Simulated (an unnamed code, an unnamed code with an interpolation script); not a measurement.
Planning a run of the unnamed code on GeS (Pnma). The input:

```yaml
crystal:
  lattice:
    - [10.481, 0.0, 0.0]
    - [0.0, 3.646, 0.0]
    - [0.0, 0.0, 4.299]
  atoms:
    - { symbol: Ge, position: [0.1221, 0.25, 0.1277] }
    - { symbol: Ge, position: [0.3779, 0.75, 0.6277] }
    - { symbol: Ge, position: [0.6221, 0.25, 0.3723] }
    - { symbol: Ge, position: [0.8779, 0.75, 0.8723] }
    - { symbol: S, position: [0.8495, 0.25, 0.5023] }
    - { symbol: S, position: [0.6505, 0.75, 0.0023] }
    - { symbol: S, position: [0.3495, 0.25, 0.9977] }
    - { symbol: S, position: [0.1505, 0.75, 0.4977] }
kpoints:
  mp_grid: { grid: [2, 4, 4] }
hamiltonian:
  xc: pbesol
  pseudopotentials: { kind: paw, paw: { folder: soft_1 }, xc_functional: pbe }
scf:
  occupations: { method: fixed }
gw:
  n_empty_bands: 685
  ecut_chi: 150.0
  qp_bands: [v16, c8]
  screening: { model: contour_deformation }
```

```sh
dft run input.yaml --threads 3 --pin off --max-ram 92160MiB --backend cuda --events-out ev --progress --plain --runs-dir out --devices 1 --max-vram 13GiB
```

Question: How long will it take on 1 × NVIDIA H100 80GB HBM3 (shared by 6 runs) with 3 threads of AMD EPYC 7R13 (Zen 3), shared host, and how much memory?

It took 1.8 min; on shared hardware allow 53 s to 3.5 min. Peak host memory was 2.3 GiB. The sizes that set the cost: 3225 plane waves a state, 18 irreducible k points, 725 bands summed, 695 plane waves in the screening and 8 SCF cycles.

The screening grows as filled bands × empty bands × pairs of k points, times the square of the screening basis for the matrix.

[Paths, hosts, dates, memory and timing lines, banners, echoed tables and standing remarks are left out of the program output.]

[Logs are printed without paths, hosts, clocks, repeated set-up lines and the standing remarks that a program may print on its own settings, such as how far it seeks lower states.]

[Runs of the session that timed out or met a known fault of the program may be left out.]

[Hosts, paths, dates, database ids (printed as entryN), source tags and the programs' standing remarks are cut or masked in the printed files.]
